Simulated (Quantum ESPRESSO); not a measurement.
# Angle-resolved view of monolayer T-SnS2, part 4 of 5

Aim: the bands that angle-resolved photoemission would see on monolayer T-SnS2, and the vacuum level.

Quantum ESPRESSO 7.5; DFT, PBEsol, plane waves, ultrasoft GBRV pseudopotentials, scalar-relativistic (the session's first sound run).

So far, gap on the k-mesh (eV): step 2 (relaxation) 1.54; step 3 (self-consistent run) 1.54.

**5. Bands by layer (continued)**

States with weight above 0.08 nearest the zero at K of the zone, within the window kept, -7.1 to 5.9 eV (levels that the program groups as degenerate share a row):

| E (eV) | weight, total | weight, top | weight, middle |
| --- | --- | --- | --- |
| -7.06 | 1.00 | 0.14 | 0.39 |
| -3.68 | 2.00 | 0.53 | 0.49 |
| -3.27 | 1.00 | 0.32 | 0.06 |
| -0.69 | 2.00 | 0.67 | 0.24 |
| 2.70 | 1.00 | 0.34 | 0.21 |

States with weight above 0.08 nearest the zero at Γ of the zone, within the window kept, -7.1 to 5.9 eV (levels that the program groups as degenerate share a row):

| E (eV) | weight, total | weight, top | weight, middle |
| --- | --- | --- | --- |
| -4.97 | 1.00 | 0.31 | 0.31 |
| -0.90 | 1.00 | 0.33 | 0.16 |
| -0.49 | 2.00 | 0.70 | 0.28 |
| -0.09 | 2.00 | 0.76 | 0.19 |
| 2.50 | 1.00 | 0.25 | 0.25 |
| 3.76 | 1.00 | 0.26 | 0.23 |
| 5.42 | 2.00 | 0.41 | 0.85 |

States with weight above 0.08 nearest the zero at M of the zone, within the window kept, -7.1 to 5.9 eV (levels that the program groups as degenerate share a row):

| E (eV) | weight, total | weight, top | weight, middle |
| --- | --- | --- | --- |
| -6.83 | 1.00 | 0.19 | 0.32 |
| -4.48 | 1.00 | 0.28 | 0.18 |
| -2.31 | 1.00 | 0.25 | 0.22 |
| -2.10 | 1.00 | 0.31 | 0.20 |
| -0.54 | 1.00 | 0.31 | 0.15 |
| -0.27 | 1.00 | 0.37 | 0.03 |
| 1.54 | 1.00 | 0.28 | 0.23 |
| 4.71 | 1.00 | 0.25 | 0.14 |

**6. With spin–orbit coupling: self-consistent run**

This step: DFT, PBEsol, plane waves, norm-conserving PseudoDojo pseudopotentials, with spin-orbit coupling (Quantum ESPRESSO 7.5).

Spin–orbit coupling splits and shifts levels of heavy atoms, so the bands are solved again with spinors.

scf.in

```
&control
  calculation = 'scf'
  prefix = 'pes'
  outdir = './tmp'
  pseudo_dir = './pp'
  tprnfor = .true.
/
&system
  ibrav = 0
  nat = 3
  ntyp = 2
  ecutwfc = 72.0
  ecutrho = 288.0
  occupations = 'smearing'
  nbnd = 42
  smearing = 'fd'
  degauss = 0.00147
  noncolin = .true.
  lspinorb = .true.
/
&electrons
  conv_thr = 1.8e-08
  mixing_beta = 0.3
  electron_maxstep = 120
  mixing_mode = 'local-TF'
/
ATOMIC_SPECIES
S 32.0600 S.upf
Sn 118.7100 Sn.upf
CELL_PARAMETERS angstrom
 3.638999790 0.000000000 0.000000000
 -1.819499890 3.151464790 0.000000000
 0.000000000 0.000000000 17.933998960
ATOMIC_POSITIONS crystal
S 0.333333330 0.666666670 0.582061750
Sn 0.000000000 0.000000000 0.500000000
S 0.666666670 0.333333330 0.417938250
K_POINTS automatic
12 12 1 0 0 0
```

The run is started by

```bash
$ OMP_NUM_THREADS=1 mpirun -n 4 pw.x -nk 4 -in scf.in > scf.out
```

Output:

```text
[banner, memory and clock lines left out]
Program PWSCF v.7.5 starts

          URL

     Message from routine setup:
     using ibrav=0 with symmetry is DISCOURAGED, use correct ibrav instead

     G-vector sticks info

     bravais-lattice index     =            0
     lattice parameter (alat)  =       6.8767  a.u.
     unit-cell volume          =    1387.9321 (a.u.)^3
     number of atoms/cell      =            3
     number of atomic types    =            2
     number of electrons       =        26.00
     number of Kohn-Sham states=           42
     kinetic-energy cutoff     =      72.0000  Ry
     charge density cutoff     =     288.0000  Ry
     scf convergence threshold =      1.8E-08
     mixing beta               =       0.3000
     number of iterations used =            8  local-TF  mixing
     Exchange-correlation= PBESOL
                           (   1   4  10   8   0   0   0)
     Non magnetic calculation with spin-orbit

     celldm(1)=   6.876713  celldm(2)=   0.000000  celldm(3)=   0.000000
     celldm(4)=   0.000000  celldm(5)=   0.000000  celldm(6)=   0.000000

     crystal axes: (cart. coord. in units of alat)
               a(1) = (   1.000000   0.000000   0.000000 )
               a(2) = (  -0.500000   0.866025   0.000000 )
               a(3) = (   0.000000   0.000000   4.928277 )

     reciprocal axes: (cart. coord. in units 2 pi/alat)
               b(1) = (  1.000000  0.577351 -0.000000 )
               b(2) = (  0.000000  1.154701  0.000000 )
               b(3) = (  0.000000 -0.000000  0.202911 )

     PseudoPot. # 1 for S  read from file:
     ./pp/S.upf
     Pseudo is Norm-conserving + core correction, Zval =  6.0
     Generated using ONCVPSP code by D. R. Hamann
     Using radial grid of 1146 points, 10 beta functions with:
                l(1) =   0
                l(2) =   0
                l(3) =   1
                l(4) =   1
                l(5) =   1
                l(6) =   1
                l(7) =   2
                l(8) =   2
                l(9) =   2
               l(10) =   2

     PseudoPot. # 2 for Sn read from file:
     ./pp/Sn.upf
     Pseudo is Norm-conserving + core correction, Zval = 14.0
     Generated using ONCVPSP code by D. R. Hamann
     Using radial grid of 1648 points, 10 beta functions with:
                l(1) =   0
                l(2) =   0
                l(3) =   1
                l(4) =   1
                l(5) =   1
                l(6) =   1
                l(7) =   2
                l(8) =   2
                l(9) =   2
               l(10) =   2

     atomic species   valence    mass     pseudopotential
     S                 6.00    32.06000     S ( 1.00)
     Sn               14.00   118.71000     Sn( 1.00)

     12 Sym. Ops., with inversion, found

   Cartesian axes

     site n.     atom                  positions (alat units)
         1        S      tau(   1) = (  -0.0000000   0.5773500   2.8685615  )
         2        Sn     tau(   2) = (   0.0000000   0.0000000   2.4641385  )
         3        S      tau(   3) = (   0.5000000   0.2886750   2.0597155  )

     number of k points=    19  Fermi-Dirac smearing, width (Ry)=  0.0015
                       cart. coord. in units 2pi/alat
        k(    1) = (   0.0000000   0.0000000   0.0000000), wk =   0.0069444
        k(    2) = (   0.0000000   0.0962251   0.0000000), wk =   0.0416667
        k(    3) = (   0.0000000   0.1924502   0.0000000), wk =   0.0416667
        k(    4) = (   0.0000000   0.2886753   0.0000000), wk =   0.0416667
        k(    5) = (   0.0000000   0.3849004   0.0000000), wk =   0.0416667
        k(    6) = (   0.0000000   0.4811254   0.0000000), wk =   0.0416667
        k(    7) = (   0.0000000  -0.5773505   0.0000000), wk =   0.0208333
        k(    8) = (   0.0833333   0.1443376   0.0000000), wk =   0.0416667
        k(    9) = (   0.0833333   0.2405627   0.0000000), wk =   0.0833333
        k(   10) = (   0.0833333   0.3367878   0.0000000), wk =   0.0833333
        k(   11) = (   0.0833333   0.4330129   0.0000000), wk =   0.0833333
        k(   12) = (   0.0833333   0.5292380   0.0000000), wk =   0.0833333
        k(   13) = (   0.1666667   0.2886753   0.0000000), wk =   0.0416667
        k(   14) = (   0.1666667   0.3849004   0.0000000), wk =   0.0833333
        k(   15) = (   0.1666667   0.4811254   0.0000000), wk =   0.0833333
        k(   16) = (   0.1666667   0.5773505   0.0000000), wk =   0.0416667
        k(   17) = (   0.2500000   0.4330129   0.0000000), wk =   0.0416667
        k(   18) = (   0.2500000   0.5292380   0.0000000), wk =   0.0833333
        k(   19) = (   0.3333333   0.5773505   0.0000000), wk =   0.0138889

     Dense  grid:   114489 G-vectors     FFT dimensions: (  40,  40, 192)

     Initial potential from superposition of free atoms

     starting charge      25.9985, renormalised to      26.0000

     negative rho (up, down):  2.415E-05 0.000E+00
     Starting wfcs are   34 randomized atomic wfcs +    8 random wfcs

     per-process dynamical memory:   245.4 Mb

     Self-consistent Calculation

     iteration #  1     ecut=    72.00 Ry     beta= 0.30
     Davidson diagonalization with overlap
     ethr =  1.00E-02,  avg # of iterations =  9.1

     Threshold (ethr) on eigenvalues was too large:
     Diagonalizing with lowered threshold

     Davidson diagonalization with overlap
     ethr =  4.52E-04,  avg # of iterations =  3.1

     total energy              =    -201.35755636 Ry
     estimated scf accuracy    <       0.11711819 Ry

     iteration #  2     ecut=    72.00 Ry     beta= 0.30
     Davidson diagonalization with overlap
     ethr =  4.50E-04,  avg # of iterations =  1.4

     total energy              =    -201.32746649 Ry
     estimated scf accuracy    <       0.06639628 Ry

     iteration #  3     ecut=    72.00 Ry     beta= 0.30
     Davidson diagonalization with overlap
     ethr =  2.55E-04,  avg # of iterations =  5.6

     total energy              =    -201.33811389 Ry
     estimated scf accuracy    <       0.00156712 Ry

     iteration #  4     ecut=    72.00 Ry     beta= 0.30
     Davidson diagonalization with overlap
     ethr =  6.03E-06,  avg # of iterations =  7.1

     total energy              =    -201.33809969 Ry
     estimated scf accuracy    <       0.00041027 Ry

     iteration #  5     ecut=    72.00 Ry     beta= 0.30
     Davidson diagonalization with overlap
     ethr =  1.58E-06,  avg # of iterations =  2.6

     total energy              =    -201.33815641 Ry
     estimated scf accuracy    <       0.00002144 Ry

     iteration #  6     ecut=    72.00 Ry     beta= 0.30
     Davidson diagonalization with overlap
     ethr =  8.25E-08,  avg # of iterations =  2.7

     total energy              =    -201.33816422 Ry
     estimated scf accuracy    <       0.00001276 Ry

     iteration #  7     ecut=    72.00 Ry     beta= 0.30
     Davidson diagonalization with overlap
     ethr =  4.91E-08,  avg # of iterations =  1.4

     total energy              =    -201.33817194 Ry
     estimated scf accuracy    <       0.00000464 Ry

     iteration #  8     ecut=    72.00 Ry     beta= 0.30
     Davidson diagonalization with overlap
     ethr =  1.78E-08,  avg # of iterations =  4.7

     negative rho (up, down):  3.754E-05 0.000E+00

     total energy              =    -201.33817465 Ry
     estimated scf accuracy    <       0.00000498 Ry

     iteration #  9     ecut=    72.00 Ry     beta= 0.30
     Davidson diagonalization with overlap
     ethr =  1.78E-08,  avg # of iterations =  6.7

     negative rho (up, down):  2.319E-05 0.000E+00

     total energy              =    -201.33817497 Ry
     estimated scf accuracy    <       0.00000074 Ry

     iteration # 10     ecut=    72.00 Ry     beta= 0.30
     Davidson diagonalization with overlap
     ethr =  2.83E-09,  avg # of iterations =  1.7

     negative rho (up, down):  3.561E-05 0.000E+00

     total energy              =    -201.33817484 Ry
     estimated scf accuracy    <       0.00000047 Ry

     iteration # 11     ecut=    72.00 Ry     beta= 0.30
     Davidson diagonalization with overlap
     ethr =  1.79E-09,  avg # of iterations =  2.0

     negative rho (up, down):  3.405E-05 0.000E+00

     total energy              =    -201.33817494 Ry
     estimated scf accuracy    <       0.00000003 Ry

     iteration # 12     ecut=    72.00 Ry     beta= 0.30
     Davidson diagonalization with overlap
     ethr =  1.12E-10,  avg # of iterations =  2.0

     negative rho (up, down):  9.867E-06 0.000E+00

     total energy              =    -201.33817485 Ry
     estimated scf accuracy    <       0.00000002 Ry

     iteration # 13     ecut=    72.00 Ry     beta= 0.30
     Davidson diagonalization with overlap
     ethr =  7.03E-11,  avg # of iterations =  2.0

     negative rho (up, down):  8.862E-07 0.000E+00

     total energy              =    -201.33817482 Ry
     estimated scf accuracy    <       0.00000002 Ry

     iteration # 14     ecut=    72.00 Ry     beta= 0.30
     Davidson diagonalization with overlap
     ethr =  7.03E-11,  avg # of iterations =  2.6

     End of self-consistent calculation

          k = 0.0000 0.0000 0.0000 ( 14335 PWs)   bands (ev):

   -23.7143 -23.7143 -23.6804 -23.6804 -22.6982 -22.6982 -22.6475 -22.6475
   -22.6406 -22.6406 -15.9968 -15.9968 -14.1563 -14.1563  -7.3662  -7.3662
    -3.3105  -3.3105  -2.9407  -2.9407  -2.8084  -2.8084  -2.5140  -2.5140
    -2.4687  -2.4687   0.0987   0.0987   1.3371   1.3371   2.8356   2.8356
     3.2202   3.2202   3.9849   3.9849   4.1322   4.1322   5.0629   5.0630
     6.2932   6.2932

          k = 0.0000 0.0962 0.0000 ( 14340 PWs)   bands (ev):

   -23.7135 -23.7135 -23.6809 -23.6809 -22.6970 -22.6970 -22.6500 -22.6500
   -22.6393 -22.6393 -15.9176 -15.9176 -14.0965 -14.0965  -7.3803  -7.3803
    -3.5216  -3.5216  -3.2534  -3.2534  -3.1062  -3.1062  -2.7983  -2.7983
    -2.4145  -2.4145   0.4117   0.4117   1.7489   1.7489   2.8174   2.8174
     3.2801   3.2801   4.1543   4.1543   4.2015   4.2015   5.2123   5.2123
     6.1094   6.1094

          k = 0.0000 0.1925 0.0000 ( 14310 PWs)   bands (ev):

   -23.7117 -23.7117 -23.6821 -23.6821 -22.6952 -22.6952 -22.6554 -22.6554
   -22.6350 -22.6350 -15.6840 -15.6840 -13.9307 -13.9307  -7.4767  -7.4767
    -4.5880  -4.5880  -3.6024  -3.6024  -3.4843  -3.4843  -3.1512  -3.1512
    -2.3964  -2.3964   0.6144   0.6144   2.2164   2.2164   3.2291   3.2291
     3.6743   3.6743   4.3355   4.3355   4.5929   4.5929   5.4705   5.4705
     5.6738   5.6739

          k = 0.0000 0.2887 0.0000 ( 14360 PWs)   bands (ev):

   -23.7107 -23.7107 -23.6832 -23.6832 -22.6972 -22.6972 -22.6591 -22.6591
[...]
6.0672   6.0673

          k = 0.0000 0.3849 0.0000 ( 14356 PWs)   bands (ev):

[...]
6.6168   6.6168

          k = 0.0000 0.4811 0.0000 ( 14344 PWs)   bands (ev):

[...]
7.4487   7.4487

          k = 0.0000-0.5774 0.0000 ( 14278 PWs)   bands (ev):

[...]
7.6010   7.6010

          k = 0.0833 0.1443 0.0000 ( 14325 PWs)   bands (ev):

[...]
5.7111   5.7111

          k = 0.0833 0.2406 0.0000 ( 14318 PWs)   bands (ev):

[...]
5.9170   5.9171

          k = 0.0833 0.3368 0.0000 ( 14311 PWs)   bands (ev):

[...]
6.3450   6.3450

          k = 0.0833 0.4330 0.0000 ( 14342 PWs)   bands (ev):

[...]
7.0521   7.0521

          k = 0.0833 0.5292 0.0000 ( 14338 PWs)   bands (ev):

[...]
7.7327   7.7330

          k = 0.1667 0.2887 0.0000 ( 14325 PWs)   bands (ev):

[...]
5.9521   5.9521

          k = 0.1667 0.3849 0.0000 ( 14320 PWs)   bands (ev):

[...]
6.3385   6.3385

          k = 0.1667 0.4811 0.0000 ( 14326 PWs)   bands (ev):

[...]
7.1428   7.1429

          k = 0.1667 0.5774 0.0000 ( 14328 PWs)   bands (ev):

[...]
7.7285   7.7285

          k = 0.2500 0.4330 0.0000 ( 14293 PWs)   bands (ev):

[...]
6.9518   6.9518

          k = 0.2500 0.5292 0.0000 ( 14283 PWs)   bands (ev):

[...]
-6.3660  -6.3660  -5.9234  -5.9234  -5.2250  -5.2250  -3.2767  -3.2767
    -2.8931  -2.8931   0.2696   0.2696   3.4887   3.4887   3.8744   3.8744
     4.8585   4.8585   5.4394   5.4394   6.7026   6.7026   7.0630   7.0630
     7.2075   7.2075

          k = 0.3333 0.5774 0.0000 ( 14271 PWs)   bands (ev):

   -23.7017 -23.7017 -23.6916 -23.6916 -22.6876 -22.6876 -22.6786 -22.6786
   -22.6156 -22.6156 -13.5284 -13.5284 -13.5094 -13.5094  -9.4468  -9.4468
    -6.1401  -6.1401  -6.0444  -6.0444  -5.6587  -5.6587  -3.0873  -3.0873
    -3.0774  -3.0774   0.3054   0.3054   3.6153   3.6153   3.8217   3.8217
     5.1995   5.1995   6.1580   6.1580   6.7835   6.7835   6.7953   6.7953
     7.0796   7.0796

     the Fermi energy is    -1.5217 ev

!    total energy              =    -201.33817480 Ry
     estimated scf accuracy    <          8.3E-10 Ry
     smearing contrib. (-TS)   =      -0.00000000 Ry
     internal energy E=F+TS    =    -201.33817480 Ry

     The total energy is F=E-TS. E is the sum of the following terms:
     one-electron contribution =    -765.15333134 Ry
     hartree contribution      =     388.49264990 Ry
     xc contribution           =     -56.25587474 Ry
     ewald contribution        =     231.57838137 Ry

     convergence has been achieved in  14 iterations

     Forces acting on atoms (cartesian axes, Ry/au):

     atom    1 type  1   force =     0.00000000    0.00000000    0.00377676
     atom    2 type  2   force =     0.00000000   -0.00000000    0.00000000
     atom    3 type  1   force =     0.00000000   -0.00000000   -0.00377676

     Total force =     0.005341     Total SCF correction =     0.000054

     XML data file, charge density, pseudopotentials, collected wavefunctions

                                        0.00s GPU  (     350 calls)
```

Wall time 1.9 min (4 MPI ranks of AMD EPYC 7R13 (Zen 3), shared host); 7.5 min of CPU time.

This step gave:

| Quantity | Value |
| --- | --- |
| free energy | -2739.3454 eV |
| Fermi energy | -1.522 eV |

**7. With spin–orbit coupling: planar potential**

pp.x writes the bare plus Hartree potential and average.x takes its planar mean, whose flat part in the vacuum is the vacuum level.

pp.in

```
&inputpp
  prefix = 'pes'
  outdir = './tmp'
  filplot = 'v.dat'
  plot_num = 11
/
```

average.in

```
1
v.dat
1.0
400
3
3.779
```

The run is started by

```bash
$ OMP_NUM_THREADS=1 pp.x -in pp.in > pp.out
$ OMP_NUM_THREADS=1 average.x < average.in > average.out
```

Output:

```text
[banner, memory and clock lines left out]
Program POST-PROC v.7.5 starts

          URL

     ./tmp/pes.save/

     IMPORTANT: XC functional enforced from input :
     Exchange-correlation= PBESOL
                           (   1   4  10   8   0   0   0)
     Any further DFT definition will be discarded
     Please, verify this is what you really want

     G-vector sticks info

     Calling punch_plot, plot_num =  11
     Writing data to file  v.dat
     Message from routine chdens:
     namelist plot not found or invalid, exiting
```

Elapsed: 2.8 s, on 1 MPI rank.

This step gave:

```yaml
ionisation_potential_upper_face: 6.751 eV
upper_vacuum_level_less_the_lowest_empty_level_kohn_sham_affinity: 5.211 eV
ionisation_potential_lower_face: 6.751 eV
```

From the valence-band maximum. Planar mean, electrostatic potential against z:

z (Å), planar mean, electrostatic potential (eV) and a bar from the least value:
```
      0.0        6.8 ##############################
      0.5        6.8 ##############################
      1.0        6.8 ##############################
      1.5        6.8 ##############################
      2.0        6.8 ##############################
      2.5        6.8 ##############################
      3.0        6.8 ##############################
      3.5        6.8 ##############################
      4.0        6.7 ##############################
      4.5        6.7 ##############################
      5.0        6.7 ##############################
      5.5        6.7 ##############################
      6.0        6.4 #############################
      6.5        5.0 ###########################
      7.0       -1.1 ##################
      7.5       -9.0 #####
      8.0       -5.0 ############
      8.5       -7.8 #######
      9.0      -12.4 
      9.5       -6.9 #########
     10.0       -5.6 ###########
     10.5       -8.7 ######
     11.0        0.1 ####################
     11.5        5.3 ############################
     12.0        6.5 ##############################
     12.5        6.7 ##############################
     13.0        6.7 ##############################
     13.5        6.7 ##############################
     14.0        6.8 ##############################
     14.5        6.8 ##############################
     15.0        6.8 ##############################
     15.5        6.8 ##############################
     16.0        6.8 ##############################
     16.5        6.8 ##############################
     17.0        6.8 ##############################
     17.5        6.8 ##############################
```

[end of part 4 of 5]

[Logs are printed without paths, hosts, clocks, repeated set-up lines and the standing remarks that a program may print on its own settings, such as how far it seeks lower states.]

[Hosts, paths, dates, database ids (printed as entryN), source tags and the programs' standing remarks are cut or masked in the printed files.]

[Maps of the electrostatic potential energy from the unnamed code leave out the sawtooth potential of an applied field or a dipole correction, so their vacuum need not be flat; work functions include it.]
